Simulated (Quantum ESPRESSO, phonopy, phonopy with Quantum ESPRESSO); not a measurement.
# AlP (F-43m): a volume series of phonon spectra, part 2 of 3

Which modes of AlP drive its thermal expansion?

Experimental results on record:
- heat capacity C_P per formula unit 42 J/mol/K and bulk modulus 86 GPa near room temperature (given in “High-Throughput Prediction of Finite-Temperature Properties using the Quasi-Harmonic Approximation”, 2016, arXiv:1603.06924)

Quantum ESPRESSO 7.5; DFT PBE+D3(BJ), scalar-relativistic, plane waves, GBRV ultrasoft pseudopotentials.

So far. Step 15 (Ground state at this cell, V/V0 0.985): The run ends at a pressure of 1.38 GPa. Step 17 (Born charges and dielectric tensor): The Born charges sum to zero within 0.045 e; the rest is removed before use. Acoustic frequencies in this log differ from zero by the error of the sum rule, which ph.x does not impose.

The database entry behind the starting cell differs from later determinations by our own check (0.1 to 0.3 % short, probably kX units), so it need not match the best structure at ambient conditions.

## (19) Phonons, V/V0 0.985

This step: DFT PBE+D3(BJ), scalar-relativistic, plane waves, GBRV ultrasoft pseudopotentials (phonopy with Quantum ESPRESSO 4.10.0 / 7.5).

The job ended after 16 min (4 threads of Arm Neoverse V2, shared host).

Phonopy, LO-TO term from ph.x's tensors. Phonon branches along the path, in cm⁻¹:

```
    point  branch 1  branch 2  branch 3  branch 4  branch 5  branch 6
        Γ         0         0         0       451       451       505
  halfway       111       111       222       437       437       482
        X       138       138       371       416       423       423
  halfway       139       156       361       402       423       435
        U       137       187       340       384       426       447
jump to K       137       187       340       384       426       447
  halfway        90       142       230       443       446       460
        Γ         0         0         0       451       451       505
  halfway        78        78       217       444       444       477
        L       105       105       342       414       437       437
  halfway       129       172       325       394       433       447
        W       171       172       338       377       437       439
  halfway       154       155       354       393       431       434
        X       138       138       371       416       423       423
```

No mode is imaginary beyond numerical noise along the path. The highest zone-centre mode (no LO–TO term) moved by +1.8 % for a volume change of -1.5 %.

The time given is that of the 2 pw.x runs on displaced cells behind this step, not all of which are shown.

## (20) Self-consistent run, V/V0 1.03

This step: DFT PBE+D3(BJ), scalar-relativistic, plane waves, GBRV ultrasoft pseudopotentials (Quantum ESPRESSO 7.5).

System of this step: AlP. Symmetry: F-43m, No. 216, cubic system. Conventional cell: a = 5.504 Å, b = 5.504 Å, c = 5.504 Å, α = 90.00°, β = 90.00°, γ = 90.00°. Nearest to Al lie 4 P at 2.38 Å. P has 4 Al at 2.38 Å nearest. Farther neighbours are not listed.

scf.in reads:

```
 &control
    calculation='scf',
    prefix='x',
    outdir='./tmp',
    pseudo_dir='./pseudo',
    tprnfor=.true.,
    tstress=.true.,
 /
 &system
    ibrav=0,
    nat=2,
    ntyp=2,
    ecutwfc=40.0,
    ecutrho=240.0,
    occupations='fixed',
    nbnd=6,
    vdw_corr='grimme-d3',
    dftd3_version=4,
    dftd3_threebody=.false.,
 /
 &electrons
    conv_thr=1.0d-12,
    mixing_beta=0.7,
    electron_maxstep=100,
 /
ATOMIC_SPECIES
 Al     26.9815  Al.upf
 P      30.9738  P.upf
CELL_PARAMETERS angstrom
     0.000000000    2.751891714    2.751891714
     2.751891714    0.000000000    2.751891714
     2.751891714    2.751891714    0.000000000
ATOMIC_POSITIONS crystal
 Al     0.000000000   0.000000000   0.000000000
 P      0.250000000   0.250000000   0.250000000
K_POINTS automatic
 8 8 8 0 0 0
```

Run with:

```sh
$ OMP_NUM_THREADS=1 mpirun -n 4 pw.x -nk 4 -in scf.in > scf.out
```

The job ended after 2.4 s (4 MPI ranks; 9.3 s of CPU time).

The run ends at a pressure of -2.46 GPa.

## (21) Ph1.030 field d3hess

d3hess.in reads:

```
 &input
    prefix='x',
    outdir='./tmp',
    step=0.001,
 /
```

Run with:

```sh
$ d3hess.x -in d3hess.in > d3hess.out
```

Wall time 1.5 s (1 thread).

## (22) Zone-centre response

ph.in reads:

```
phonons
 &inputph
    prefix='x',
    outdir='./tmp',
    fildyn='x.dyn',
    tr2_ph=1.0d-18,
    epsil=.true.,
 /
0.000000000 0.000000000 0.000000000
```

scf.in is that of step 20.

Run with:

```sh
$ OMP_NUM_THREADS=1 mpirun -n 4 ph.x -nk 4 -in ph.in > ph.out
```

Elapsed: 24 s, on 4 MPI ranks; 95 s of CPU time.

ε∞:

```
8.37 0.00 0.00
0.00 8.37 0.00
0.00 0.00 8.37
```

The Born charges sum to zero within 0.044 e; the rest is removed before use. Acoustic frequencies in this log differ from zero by the error of the sum rule, which ph.x does not impose.

## (23) A displaced supercell

System of this step: AlP. The cell holds 54 atoms: 27 Al and 27 P. Cell: a = 11.675 Å, b = 11.675 Å, c = 11.675 Å, α = 60.0°, β = 60.0°, γ = 60.0°. It derives from AlP, repeated 3×3×3.

disp-00001.in reads:

```
 &control
    calculation='scf',
    prefix='x',
    outdir='./tmp',
    pseudo_dir='./pseudo',
    tprnfor=.true.,
    disk_io='none',
 /
 &system
    ibrav=0,
    nat=54,
    ntyp=2,
    ecutwfc=40.0,
    ecutrho=240.0,
    occupations='fixed',
    nbnd=110,
    vdw_corr='grimme-d3',
    dftd3_version=4,
    dftd3_threebody=.false.,
 /
 &electrons
    conv_thr=1.0d-11,
    mixing_beta=0.7,
    electron_maxstep=100,
 /
ATOMIC_SPECIES
 Al     26.9815  Al.upf
 P      30.9738  P.upf
CELL_PARAMETERS angstrom
     0.000000000    8.255675142    8.255675142
     8.255675142    0.000000000    8.255675142
     8.255675142    8.255675142    0.000000000
ATOMIC_POSITIONS crystal
 Al     0.001713020   0.000000000   0.000000000
 Al     0.333333333   0.000000000   0.000000000
 Al     0.666666667   0.000000000   0.000000000
 Al     0.000000000   0.333333333   0.000000000
 Al     0.333333333   0.333333333   0.000000000
 Al     0.666666667   0.333333333   0.000000000
 Al     0.000000000   0.666666667   0.000000000
 Al     0.333333333   0.666666667   0.000000000
[... 42 atom lines left out ...]
 P      0.750000000   0.416666667   0.750000000
 P      0.083333333   0.750000000   0.750000000
 P      0.416666667   0.750000000   0.750000000
 P      0.750000000   0.750000000   0.750000000
K_POINTS automatic
 2 2 2 0 0 0
```

Run with:

```sh
$ OMP_NUM_THREADS=1 mpirun -n 2 pw.x -nk 2 -in disp-00001.in > disp-00001.out
```

It took 14 min on 2 MPI ranks; 29 min of CPU time.

## (24) Lattice dynamics at this volume, V/V0 1.03

This step: DFT PBE+D3(BJ), scalar-relativistic, plane waves, GBRV ultrasoft pseudopotentials (phonopy with Quantum ESPRESSO 4.10.0 / 7.5).

Elapsed: 15 min, on 4 threads.

Phonopy, LO-TO term from ph.x's tensors. The phonon branches at the labelled points (cm⁻¹):

```csv
point,branch 1,branch 2,branch 3,branch 4,branch 5,branch 6
Γ,0,0,0,427,427,482
halfway,116,116,211,411,411,462
X,148,148,353,392,392,399
halfway,148,163,343,382,393,408
U,145,192,324,365,396,419
jump to K,145,192,324,365,396,419
halfway,94,142,221,417,419,438
Γ,0,0,0,427,427,482
halfway,82,82,208,419,419,455
L,112,112,335,387,410,410
halfway,136,174,315,371,405,418
W,175,178,320,360,407,408
halfway,161,162,336,374,401,406
X,148,148,353,392,392,399
```

No mode is imaginary beyond numerical noise along the path. The highest zone-centre mode (no LO–TO term) moved by -3.5 % for a volume change of +3.0 %.

The time given is that of the 2 pw.x runs on displaced cells behind this step, not all of which are shown.

## (25) Ground state at this cell, V/V0 0.97

This step: DFT PBE+D3(BJ), scalar-relativistic, plane waves, GBRV ultrasoft pseudopotentials (Quantum ESPRESSO 7.5).

System of this step: AlP. It takes space group F-43m (No. 216, cubic). The conventional cell has a = 5.395 Å, b = 5.395 Å, c = 5.395 Å, α = 90.00°, β = 90.00°, γ = 90.00°. Al has 4 P at 2.34 Å nearest. Nearest to P lie 4 Al at 2.34 Å. Farther neighbours are not listed.

Edit scf.in of step 22 so:

```diff
@@ -29,5 +29,5 @@
 CELL_PARAMETERS angstrom
-     0.000000000    2.751891714    2.751891714
-     2.751891714    0.000000000    2.751891714
-     2.751891714    2.751891714    0.000000000
+     0.000000000    2.697384414    2.697384414
+     2.697384414    0.000000000    2.697384414
+     2.697384414    2.697384414    0.000000000
 ATOMIC_POSITIONS crystal
```

Run with:

```sh
$ OMP_NUM_THREADS=1 mpirun -n 4 pw.x -nk 4 -in scf.in > scf.out
```

Wall time 2.4 s (4 MPI ranks); 9.3 s of CPU time.

The run ends at a pressure of 2.87 GPa.

## (26) Ph0.970 field d3hess

d3hess.in is that of step 21.

Run with:

```sh
$ d3hess.x -in d3hess.in > d3hess.out
```

Elapsed: 1.6 s, on 1 thread.

## (27) Born charges and dielectric tensor

ph.in is that of step 22.

scf.in is that of step 25.

Run with:

```sh
$ OMP_NUM_THREADS=1 mpirun -n 4 ph.x -nk 4 -in ph.in > ph.out
```

Run time: 24 s. Hardware: 4 MPI ranks.

ε∞:

```
8.29 0.00 0.00
0.00 8.29 0.00
0.00 0.00 8.29
```

The Born charges sum to zero within 0.045 e; the rest is removed before use. Acoustic frequencies in this log differ from zero by the error of the sum rule, which ph.x does not impose.

## (28) Forces on a displaced cell

System of this step: AlP. The cell holds 54 atoms: 27 Al and 27 P. Its edges and angles: a = 11.444 Å, b = 11.444 Å, c = 11.444 Å, α = 60.0°, β = 60.0°, γ = 60.0°. It derives from AlP, repeated 3×3×3.

Edit disp-00001.in of step 23 so:

```diff
@@ -29,7 +29,7 @@
 CELL_PARAMETERS angstrom
-     0.000000000    8.255675142    8.255675142
-     8.255675142    0.000000000    8.255675142
-     8.255675142    8.255675142    0.000000000
+     0.000000000    8.092153242    8.092153242
+     8.092153242    0.000000000    8.092153242
+     8.092153242    8.092153242    0.000000000
 ATOMIC_POSITIONS crystal
- Al     0.001713020   0.000000000   0.000000000
+ Al     0.001747636   0.000000000   0.000000000
  Al     0.333333333   0.000000000   0.000000000
```

Run with:

```sh
$ OMP_NUM_THREADS=1 mpirun -n 2 pw.x -nk 2 -in disp-00001.in > disp-00001.out
```

Elapsed: 16 min, on 2 MPI ranks; 31 min of CPU time.

## (29) Phonons, V/V0 0.97

This step: DFT PBE+D3(BJ), scalar-relativistic, plane waves, GBRV ultrasoft pseudopotentials (phonopy with Quantum ESPRESSO 4.10.0 / 7.5).

Wall time 16 min (4 threads).

Phonopy, LO-TO term from ph.x's tensors. Phonon branches along the path, in cm⁻¹:

| point | branch 1 | branch 2 | branch 3 | branch 4 | branch 5 | branch 6 |
| --- | --- | --- | --- | --- | --- | --- |
| Γ | 0 | 0 | 0 | 459 | 459 | 512 |
| halfway | 109 | 109 | 225 | 447 | 447 | 490 |
| X | 135 | 135 | 377 | 422 | 433 | 433 |
| halfway | 135 | 152 | 367 | 408 | 434 | 445 |
| U | 134 | 185 | 346 | 391 | 437 | 458 |
| jump to K | 134 | 185 | 346 | 391 | 437 | 458 |
| halfway | 88 | 141 | 233 | 452 | 455 | 468 |
| Γ | 0 | 0 | 0 | 459 | 459 | 512 |
| halfway | 77 | 77 | 220 | 453 | 453 | 484 |
| L | 102 | 102 | 344 | 423 | 446 | 446 |
| halfway | 126 | 170 | 329 | 402 | 443 | 457 |
| W | 169 | 169 | 344 | 383 | 448 | 449 |
| halfway | 151 | 152 | 360 | 400 | 442 | 445 |
| X | 135 | 135 | 377 | 422 | 433 | 433 |

No mode is imaginary beyond numerical noise along the path. The highest zone-centre mode (no LO–TO term) moved by +3.7 % for a volume change of -3.0 %.

The time given is that of the 2 pw.x runs on displaced cells behind this step, not all of which are shown.

## (30) Self-consistent run, V/V0 1.05

This step: DFT PBE+D3(BJ), scalar-relativistic, plane waves, GBRV ultrasoft pseudopotentials (Quantum ESPRESSO 7.5).

System of this step: AlP. It takes space group F-43m (No. 216, cubic). Conventional cell: a = 5.539 Å, b = 5.539 Å, c = 5.539 Å, α = 90.00°, β = 90.00°, γ = 90.00°. Nearest to Al lie 4 P at 2.40 Å. Nearest to P lie 4 Al at 2.40 Å. Farther neighbours are not listed.

Edit scf.in of step 27 so:

```diff
@@ -29,5 +29,5 @@
 CELL_PARAMETERS angstrom
-     0.000000000    2.697384414    2.697384414
-     2.697384414    0.000000000    2.697384414
-     2.697384414    2.697384414    0.000000000
+     0.000000000    2.769589253    2.769589253
+     2.769589253    0.000000000    2.769589253
+     2.769589253    2.769589253    0.000000000
 ATOMIC_POSITIONS crystal
```

Run with:

```sh
$ OMP_NUM_THREADS=1 mpirun -n 4 pw.x -nk 4 -in scf.in > scf.out
```

It took 2.4 s on 4 MPI ranks; 9.4 s of CPU time.

The run ends at a pressure of -3.90 GPa.

## (31) Ph1.050 field d3hess

d3hess.in is that of step 26.

Run with:

```sh
$ d3hess.x -in d3hess.in > d3hess.out
```

Wall time 1.5 s (1 thread).

## (32) Cost and result by level

## (33) Zone-centre response

ph.in is that of step 27.

scf.in is that of step 30.

Run with:

```sh
$ OMP_NUM_THREADS=1 mpirun -n 4 ph.x -nk 4 -in ph.in > ph.out
```

Run time: 24 s. Hardware: 4 MPI ranks.

ε∞:

```
8.42 0.00 0.00
0.00 8.42 0.00
0.00 0.00 8.42
```

The Born charges sum to zero within 0.044 e; the rest is removed before use. Acoustic frequencies in this log differ from zero by the error of the sum rule, which ph.x does not impose.

## (34) Forces on a displaced cell

System of this step: AlP. The cell holds 54 atoms: 27 Al and 27 P. Its edges and angles: a = 11.750 Å, b = 11.750 Å, c = 11.750 Å, α = 60.0°, β = 60.0°, γ = 60.0°. It derives from AlP, repeated 3×3×3.

Edit disp-00001.in of step 28 so:

```diff
@@ -29,7 +29,7 @@
 CELL_PARAMETERS angstrom
-     0.000000000    8.092153242    8.092153242
-     8.092153242    0.000000000    8.092153242
-     8.092153242    8.092153242    0.000000000
+     0.000000000    8.308767760    8.308767760
+     8.308767760    0.000000000    8.308767760
+     8.308767760    8.308767760    0.000000000
 ATOMIC_POSITIONS crystal
- Al     0.001747636   0.000000000   0.000000000
+ Al     0.001702074   0.000000000   0.000000000
  Al     0.333333333   0.000000000   0.000000000
```

Run with:

```sh
$ OMP_NUM_THREADS=1 mpirun -n 2 pw.x -nk 2 -in disp-00001.in > disp-00001.out
```

It took 17 min on 2 MPI ranks; 34 min of CPU time.

## (35) Phonons, V/V0 1.05

This step: DFT PBE+D3(BJ), scalar-relativistic, plane waves, GBRV ultrasoft pseudopotentials (phonopy with Quantum ESPRESSO 4.10.0 / 7.5).

Run time: 17 min. Hardware: 4 threads.

Phonopy, LO-TO term from ph.x's tensors. The phonon branches at the labelled points (cm⁻¹):

```csv
point,branch 1,branch 2,branch 3,branch 4,branch 5,branch 6
Γ,0,0,0,418,418,473
halfway,117,117,207,400,400,453
X,151,151,346,379,379,392
halfway,150,165,335,373,380,397
U,148,194,316,356,384,407
jump to K,148,194,316,356,384,407
halfway,96,142,217,406,408,430
Γ,0,0,0,418,418,473
halfway,84,84,204,409,409,446
L,114,114,332,376,398,398
halfway,138,175,310,361,394,406
W,176,180,313,352,395,396
halfway,163,165,328,365,389,394
X,151,151,346,379,379,392
```

No mode is imaginary beyond numerical noise along the path. The highest zone-centre mode (no LO–TO term) moved by -5.7 % for a volume change of +5.0 %.

The time given is that of the 2 pw.x runs on displaced cells behind this step, not all of which are shown.

## (36) Mode Grüneisen parameters

This step: DFT PBE+D3(BJ), scalar-relativistic, plane waves, GBRV ultrasoft pseudopotentials (phonopy 4.10.0).

This step gave:

```
share of modes with a negative Grüneisen parameter : 0.333
```

Mean Grüneisen, by row:

```csv
T (K),heat-capacity-weighted mean,root mean square
50,-0.853,1.022
100,-0.366,1.036
200,0.234,1.126
300,0.394,1.155
500,0.48,1.171
800,0.51,1.176
```

Mean mode Grueneisen parameter against wavenumber:

```
wavenumber (cm⁻¹)  mean mode Grueneisen parameter
                8                               -
               25                              -1
               41                           -1.03
               58                          -0.601
               74                          -0.864
               91                           -1.02
              107                           -1.02
              124                           -1.04
              140                              -1
              157                          -0.633
              174                          -0.471
              190                          -0.274
              207                           0.785
              223                           0.901
              240                           0.898
              256                           0.912
              273                           0.864
              289                           0.861
              306                            0.87
              322                           0.882
              339                            1.04
              355                            1.11
              372                            1.18
              388                            1.26
              405                            1.32
              422                            1.47
              438                            1.37
              455                            1.05
              471                            1.03
              488                            1.02
```

Volume series, by row:

| V/V0 | V (Å³/atom) | pressure (GPa) | E - E0 (meV/atom) | gap (eV) | zero-point energy (meV/atom) | lowest on the path (cm⁻¹) | highest at Gamma without the LO-TO term (cm⁻¹) |
| --- | --- | --- | --- | --- | --- | --- | --- |
| 0.97 | 19.63 | 2.87 | 5.334 | 1.509 | 58.51 | 0 | 459.3 |
| 0.985 | 19.93 | 1.38 | 1.308 | 1.541 | 57.67 | 0 | 451 |
| 1 | 20.23 | 0 | 0 | 1.571 | 56.85 | 0 | 442.9 |
| 1.015 | 20.54 | -1.277 | 1.209 | 1.6 | 56.04 | 0 | 435 |
| 1.03 | 20.84 | -2.46 | 4.746 | 1.628 | 55.23 | 0 | 427.4 |
| 1.05 | 21.24 | -3.902 | 12.79 | 1.664 | 54.17 | 0 | 417.5 |

The optical frequency at Gamma without the LO-TO term, mode 4 by V/V0:

```csv
V/V0,"optical frequency at Gamma without the LO-TO term, mode 4 (cm⁻¹)"
0.9700,459
0.9850,451
1.0000,443
1.0150,435
1.0300,427
1.0500,418
```

[end of part 2 of 3]

[Logs are printed without paths, hosts, clocks, repeated set-up lines and the standing remarks that a program may print on its own settings, such as how far it seeks lower states.]

[Hosts, paths, dates, database ids (printed as entryN), source tags and the programs' standing remarks are cut or masked in the printed files.]

[A step with changed settings may run another functional than the one named; its input shows which.]

[Pressures of single members of a volume series are the stress at the run's cutoff; with an incomplete basis they can lie off −dE/dV of the same runs, and they are not shown converged.]
